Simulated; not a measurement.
# Ni_Si in SiO2 (P3_121), charge +1, part 2 of 2

How does the lattice of SiO2 (P3_121) respond to Ni_Si at charge +1, and which states lie at the filling edge? The model is a cell of 72 host atoms with 1 Si taken out and 1 Ni put in.

Plane-wave PAW DFT, r2SCAN; relaxation and single points of a defect supercell at fixed charge in a uniform background.

So far: The starting structure; Relaxing the atoms, r2SCAN.

## (3) Levels and charges at this geometry

Level of this step: plane-wave PAW DFT, r2SCAN; single point of a charged defect supercell on the structure relaxed with r2SCAN; PAW set soft_1.

Defect states can disperse in a cell of this size, so the energy is taken again at a 2×2×2 shifted mesh, on the relaxed structure. This run also reports how far each state near the gap is spread, and the spin density at the nuclei.

The sampling is now a 2×2×2 shifted mesh.

qp1_M5.point/input.yaml reads:

```yaml
crystal:
  checkpoint: "../qp1_M5.relax.run"
  host: checkpoint
total_charge: 1
basis:
  ecutwfc: 500
  xc_grid: 2
hamiltonian:
  xc: r2scan
  pseudopotentials: { kind: paw, paw: { folder: soft_1 } }
kpoints:
  mp_grid: { grid: [2, 2, 2], shift: [0.5, 0.5, 0.5] }
magnetization:
  spin_polarized: true
  initial_magnetization: 5
  spin_locking: { lock_magnetization: hard }
scf:
  occupations: { method: fermi_dirac, width: 0.01 }
  max_iter: 80
output:
  forces: true
  eigenvalues: true
  charged_corrections:
    epsilon: [2.49, 2.49, 2.52]
    static_epsilon: [4.64, 4.64, 4.86]
    defect_position: [0.265514, 0.265514, 0.5]
  eigenstates: { localisation: true }
  populations: true
  efg: {}
checkpoint:
  read: "../qp1_M5.relax.run"
  write: "../qp1_M5.point.run"
  compress: false
  write_wavefunctions: false
  write_every: 100000
```

The run is started by

```sh
> dft run input.yaml --threads 4 --pin off --max-ram 15073MiB --backend cpu --events-out ev --progress --plain --runs-dir out
```

Numbers of over 12 decimals in the logs are rounded to 6 here.

The program printed:

```text
[...]
crystal.checkpoint: the structure is that of <dir>, a `relax` run, at its step 7: its result, under r2scan at a charge of 1 e; 72 atoms read, 1 with a starting moment; crystal.structure_sha256 for this input is
[...]
Crystal: 72 atoms, lattice volume = 908.797 Å³
Basis set: ecut = 500 eV, 23025 PW (Γ), exchange–correlation on 144×144×160 points (8 copies of the dense FFT grid, shifted against one another)
Bands: 273, of which v1, the nominal top of the filled ones, is band 199 counted from 1 (198 counted from 0)
Symmetry: 1 space group operations
[...]
k-points: 4 of 8 (time reversal used)
[...]
Stability of the state it starts from, as read at its close in the collinear treatment: not read, because the mixer in use, unlike msr1, does not test its closes by its own steps (another_mixer); its run was given moments
Starting moments: Σ|m| = 5 μB on 1 of 72 sites; this step starts from the density that it was given
[...]
SCF iter   8: F=-47922.066520 eV  HF=-47922.066519 eV  |F-HF|=6.06e-8  |Δ(HF+E_count)|=   1.09e-7  Δρ=2.37e-6 (↑2.12e-6 ↓2.37e-6)  dr2=8.80e-8  dr2_τ=1.25e-9  dr2_m=2.00e-9  M=5.000 μB ∫|m|=5.237 μB  ethr=2.52e-11  ⟨swp⟩=5.9  Hψ=9153  notcnv=0
SCF 1 converged in 8 iterations: F = -47922.066520 eV  dr2 = 8.80e-8
[...]
this state was not tested for a lower state beside it, because the mixer in use, unlike msr1, does not test its closes by its own steps (another_mixer; see scf.mixing.algorithm and scf.lower_state_search)
SCF converged after 8 iterations
Magnetization: 5.0000 μB (201.0000 up, 196.0000 down)
Absolute magnetization: 5.2399 μB (∫|ρ↑−ρ↓|, with the PAW one-centre terms)
[...]
Per-site moments (μB) at R_I (Å): [(-7.485314911583442e-5, 0.665597), (0.00143813, 0.659688), (-7.02654311650315e-5, 0.663903), [... 69 left out ...]
Free energy (F): -47922.066520 eV
[...]
Internal energy: -47922.066520 eV  (E = F + TS)
E sigma→0 (E₀):  -47922.066520 eV
Fermi energy:    2.290519 (↑ 5.568789, ↓ 2.289467) eV
[...]
--- Forces (eV/Å), atoms counted from 1 ---
  atom   1  Si     0.00323368     0.00108354     0.00039287
  atom   2  Si    -0.01875639     0.00934752    -0.00664989
  [... 1 atom left out ...]
  atom   4  O      0.00692101     0.01654770     0.01391556
  [... 4 atoms left out ...]
  atom   9  O      0.01935311    -0.00212374    -0.00795269
  atom  10  Ni    -0.00424387    -0.00514090    -0.00517904
  [... 1 atom left out ...]
  atom  12  Si     0.02678106    -0.00820728     0.01421555
  [... 1 atom left out ...]
  atom  14  O     -0.01165423     0.02104040     0.00780165
  [... 1 atom left out ...]
  atom  16  O      0.00969609     0.01186879    -0.01039024
  [... 13 atoms left out ...]
  atom  30  Si    -0.00561080    -0.00271267    -0.00713942
  [... 7 atoms left out ...]
  atom  38  Si    -0.00015845    -0.00757343     0.00669305
  [... 6 atoms left out ...]
  atom  45  O     -0.00042231    -0.00699528    -0.00158734
  [... 27 atoms left out ...]
  max |Σ_I F_I| component: 1.85e-3 eV/Å
--- PAW observables at the nuclei: V_zz in 10²¹ V/m², potentials from the cell's mean, atoms counted from 1 ---
  [... 2 lines on atoms farther from the defect left out ...]
  atom   2  Si V_zz =    +1.514470   η = 0.3643   by run symmetry: allowed
            electrostatic potential = -1354.029525 V   contact ρ = 12845.486520 e/Å³   contact ρ_s (e/Å³): all electrons +0.025044, valence +0.026156
  [... 2 lines on atoms farther from the defect left out ...]
  atom   4  O  V_zz =    +5.005633   η = 0.9829   by run symmetry: allowed
[...]
atom   9  O  V_zz =    -5.120694   η = 0.7463   by run symmetry: allowed
[...]
atom  10  Ni V_zz =    -2.270112   η = 0.1530   by run symmetry: allowed
[...]
atom  12  Si V_zz =    +1.509064   η = 0.3618   by run symmetry: allowed
[...]
atom  14  O  V_zz =    -5.122549   η = 0.7466   by run symmetry: allowed
[...]
atom  16  O  V_zz =    +5.004301   η = 0.9792   by run symmetry: allowed
[...]
atom  30  Si V_zz =    +2.227683   η = 0.5055   by run symmetry: allowed
[...]
atom  38  Si V_zz =    +2.224353   η = 0.5050   by run symmetry: allowed
[...]
atom  45  O  V_zz =    +8.695286   η = 0.1933   by run symmetry: allowed
[...]
F Makov-Payne    = n/a  (the rows are of the electrons' constant alone; dft place-levels tells what screens the charge)
[...]
--- Band table (eV; the first three rows and the last of 8) ---
[...]
[... further k-points left out ...]
--- Löwdin populations: 72 sites ---
  site symbol       q [e]    m [muB]
     0     Si      2.1918    -0.0005
     1     Si      2.2034    -0.0125
  [... 1 atom left out ...]
     3      O      6.6548     0.6413
  [... 4 atoms left out ...]
     8      O      6.6288     0.6924
     9     Ni     16.3991     1.9340
  [... 1 atom left out ...]
    11     Si      2.2034    -0.0124
  [... 1 atom left out ...]
    13      O      6.6287     0.6927
  [... 1 atom left out ...]
    15      O      6.6550     0.6409
  [... 13 atoms left out ...]
    29     Si      2.2007    -0.0160
  [... 7 atoms left out ...]
    37     Si      2.2008    -0.0160
  [... 6 atoms left out ...]
    44      O      6.7741     0.0282
  [... 27 atoms left out ...]
  spilling = 0.012961 (of n_electrons = 397.000000)
```

Run time: 4.2 min. Hardware: 4 threads of Arm Neoverse V1, shared host; peak memory 6.4 GiB.

Under r2SCAN at a 2×2×2 shifted mesh the largest force component on this structure is 0.03 eV/Å.

States next to the filling edge at the first k-point, on the run's own zero (eigenstates.tsv). The participation number counts the atoms that a state is spread over, of 72; bands count from 0.

| spin | band | energy (eV) | occupation | participation | largest share on | share |
| --- | --- | --- | --- | --- | --- | --- |
| down | 190 | 1.930 | 1.00 | 37.5 | O54 | 0.05 |
| down | 191 | 1.974 | 1.00 | 27.9 | O61 | 0.09 |
| down | 192 | 2.009 | 1.00 | 32.4 | O25 | 0.07 |
| down | 193 | 2.046 | 1.00 | 28.8 | O68 | 0.08 |
| down | 194 | 2.057 | 1.00 | 39.7 | O63 | 0.06 |
| down | 195 | 2.072 | 1.00 | 34.8 | O67 | 0.05 |
| down | 196 | 2.496 | 0.00 | 5.5 | Ni10 | 0.35 |
| down | 197 | 2.625 | 0.00 | 5.6 | Ni10 | 0.32 |
| down | 198 | 3.483 | 0.00 | 3.0 | Ni10 | 0.55 |
| down | 199 | 3.686 | 0.00 | 3.4 | Ni10 | 0.50 |
| down | 200 | 3.722 | 0.00 | 3.5 | Ni10 | 0.48 |
| up | 195 | 1.903 | 1.00 | 34.2 | O72 | 0.06 |
| up | 196 | 1.950 | 1.00 | 28.6 | O23 | 0.07 |
| up | 197 | 1.986 | 1.00 | 30.1 | O61 | 0.07 |
| up | 198 | 2.021 | 1.00 | 31.6 | O18 | 0.07 |
| up | 199 | 2.047 | 1.00 | 30.1 | O68 | 0.08 |
| up | 200 | 2.063 | 1.00 | 30.2 | O70 | 0.07 |
| up | 201 | 9.488 | 0.00 | 64.4 | O9 | 0.03 |
| up | 202 | 10.203 | 0.00 | 59.4 | O14 | 0.03 |
| up | 203 | 10.219 | 0.00 | 62.4 | O32 | 0.03 |
| up | 204 | 10.419 | 0.00 | 60.6 | O13 | 0.03 |
| up | 205 | 10.937 | 0.00 | 61.6 | O59 | 0.03 |

Under r2SCAN at the first k-point of a 2×2×2 shifted mesh, the highest filled state is spin down, spread over 35 of 72 atoms, and the lowest empty one, 0.42 eV above it, is spin down, spread over 5 of 72 atoms.

Valence electrons by atom (Löwdin), nearest atoms first, with the excess over far atoms of the same element, which can also hold differences between inequivalent host sites (the log counts sites from 0):

| atom | distance from the centre (Å) | electrons | excess |
| --- | --- | --- | --- |
| Ni10 | 0.04 | 16.399 | - |
| O16 | 1.74 | 6.655 | -0.131 |
| O4 | 1.74 | 6.655 | -0.131 |
| O14 | 1.77 | 6.629 | -0.157 |
| O9 | 1.77 | 6.629 | -0.157 |
| Si12 | 3.15 | 2.203 | 0.011 |
| Si2 | 3.15 | 2.203 | 0.011 |
| Si30 | 3.19 | 2.201 | 0.009 |

The largest moments in the atoms' spheres: Ni10 2.14, O14 0.49, O9 0.49, O4 0.45, O16 0.45, O34 0.04 μB.

Contact couplings A = (2/3) μ0 ge μB gN μN ρs / (2S h), for each element's most abundant magnetic isotope:

| atom | isotope | distance from the centre (Å) | contact spin density (e/Å³) | A (MHz) |
| --- | --- | --- | --- | --- |
| Ni10 | 61Ni | 0.04 | -3.69 | 43.7 |
| O14 | 17O | 1.77 | 1.27 | -22.8 |
| O9 | 17O | 1.77 | 1.27 | -22.8 |
| O4 | 17O | 1.74 | 1.26 | -22.6 |
| O16 | 17O | 1.74 | 1.26 | -22.6 |
| O33 | 17O | 4.27 | 0.0902 | -1.6 |
| O44 | 17O | 4.27 | 0.0901 | -1.6 |
| Si38 | 29Si | 3.19 | -0.0545 | 1.4 |
| Si30 | 29Si | 3.19 | -0.0541 | 1.4 |
| O35 | 17O | 4.05 | 0.0660 | -1.2 |

From the caveats of place-levels on the r2SCAN run of this state at a 2×2×2 shifted mesh, each cut to its opening words:

- charge +1 (5 μB): its displacements don't fall off away from the defect: farther atoms stand 0.045 Å off the host's places
- charge +1 (5 μB): flagged: stability check not made

## (4) Summary of results

| Item | Value |
| --- | --- |
| charge | +1 |
| total moment | 5.00 μB, locked in the input |
| energy gained in the first finished relaxation of this state as set up | 4.25 eV, from the randomly displaced start |
| largest displacement from the ideal sites | 0.18 Å |
| neighbours of Ni10 | O 1.75, O 1.75, O 1.76, O 1.76, Si 3.17, Si 3.17, Si 3.18, Si 3.18 Å |
| correction by place-levels, image charge and alignment (r2SCAN) | 0.42 eV |
| move of Ni10 off its site | 0.04 Å |
| highest filled state at the first k-point | spin down, spread over 35 of 72 atoms |
| lowest empty state at the first k-point | 0.42 eV above it, spin down, spread over 5 of 72 atoms |
| largest moment in an atom's sphere | 2.14 μB on Ni10 |
| largest contact hyperfine coupling | 44 MHz (61Ni, Ni10) |

What this shows: At charge +1 the cell relaxes by 4.25 eV from its start (a figure that depends in part on that start) in its first finished relaxation; after the last one (r2SCAN) atoms stand up to 0.18 Å from the ideal sites; at the first k-point the highest filled state is spread over 35 of 72 atoms and the lowest empty one lies 0.42 eV above it. place-levels (r2SCAN) holds charge +1 at 5 μB (lowest), 3 μB (0.20 eV over the lowest) and 1 μB (0.36 eV over the lowest), and puts (+1/0) at 0.13 eV above the valence top, with a gap of 6.60 eV. The energy fell by 4.251 eV from the randomly displaced start; against the sites as typed, O9 ends farthest off, by 0.18 Å. Against a neutral run at the same places, place-levels reads the difference in charge as narrow (1.43 Å where it is widest against the cell, wide from 1.88 Å); the carrier so read can be that of either run. Limits: r2SCAN makes the gap too small and tends to spread out bound carriers.

[Logs are printed without paths, hosts, clocks, repeated set-up lines and the standing remarks that a program may print on its own settings, such as how far it seeks lower states.]

[Hosts, paths, dates, database ids (printed as entryN), source tags and the programs' standing remarks are cut or masked in the printed files.]

[A defect's name tells the site on which it was built; relaxed atoms can leave that site.]

[For some hosts the program warned that the k-mesh of the response run may be too coarse for force constants and the static dielectric constant; such warnings are not shown here.]
